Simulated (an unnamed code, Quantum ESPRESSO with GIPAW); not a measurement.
# KAsF6: working out the 39K quadrupolar coupling

A plane-wave PAW calculation (PBEsol, the unnamed code) gives this electric field gradient, in 10²¹ V/m² and Cartesian axes, at one K site of KAsF6 (atom 2; KF12; site symmetry -3):

```
     -0.2953        0.0000        0.0000
      0.0000       -0.2953        0.0000
      0.0000        0.0000        0.5906
```

39K has spin 3/2, Q = 0.0603 barn and |γ|/2π = 1.9893 MHz/T. The cell is the R-3 form of a database entry, atoms relaxed, static and at 0 K. The PAW files were made for PBE.

**Task.** Find C_Q, η_Q and ν_Q, and the shift and width of the central transition under fast MAS at 18.8 T and 20 T.

1. The tensor is symmetric and traceless. Its eigenvalues, ordered by size, are V_xx = -0.2953, V_yy = -0.2953 and V_zz = 0.5906.

2. η_Q = (V_xx − V_yy)/V_zz = 0.000.

3. C_Q = eQV_zz/h. One unit of 10²¹ V/m² with one barn gives 24.18 MHz, so C_Q = 24.18 × 0.0603 × 0.5906 = 0.861 MHz. A spectrum shows its size, not its sign.

4. ν_Q = 3C_Q/[2I(2I−1)] = 0.431 MHz in size, and P_Q = |C_Q|√(1 + η²/3) = 0.861 MHz.

5. The resonances lie at ν0 = 37.40 and 39.79 MHz, so ν_Q/ν0 is 0.012 at most and second order holds. The centre of gravity moves by δ_Q = −(3/40)(P_Q/ν0)² F × 10⁶ ppm, with F = [I(I+1) − 3/4]/[I²(2I−1)²] = 0.3333: -13.3 ppm at 18.8 T and -11.7 ppm at 20 T.

6. Summing the second-order term over orientations gives a full width of 28.4 ppm (1.1 kHz) and 25.1 ppm (1.00 kHz). In ppm both fall as 1/B²: (18.8/20)² = 0.884. The spinning rate must pass the static width for this shape to show cleanly.

Measured cost: 1.1 s on 4 threads of Arm Neoverse V1, shared host (unnamed code, SCF and fields at the nuclei, PBEsol, KAsF6, 8 atoms, k-mesh 4×4×4, cutoff 420 eV).

[Banner, clock, file and message-heading lines were taken out of the pw.x and gipaw.x logs.]

[Logs are printed without paths, hosts, clocks, repeated set-up lines and the standing remarks that a program may print on its own settings, such as how far it seeks lower states.]

[Hosts, paths, dates, database ids (printed as entryN), source tags and the programs' standing remarks are cut or masked in the printed files.]

[This study's Quantum ESPRESSO runs used a patched development version (8.0dev).]
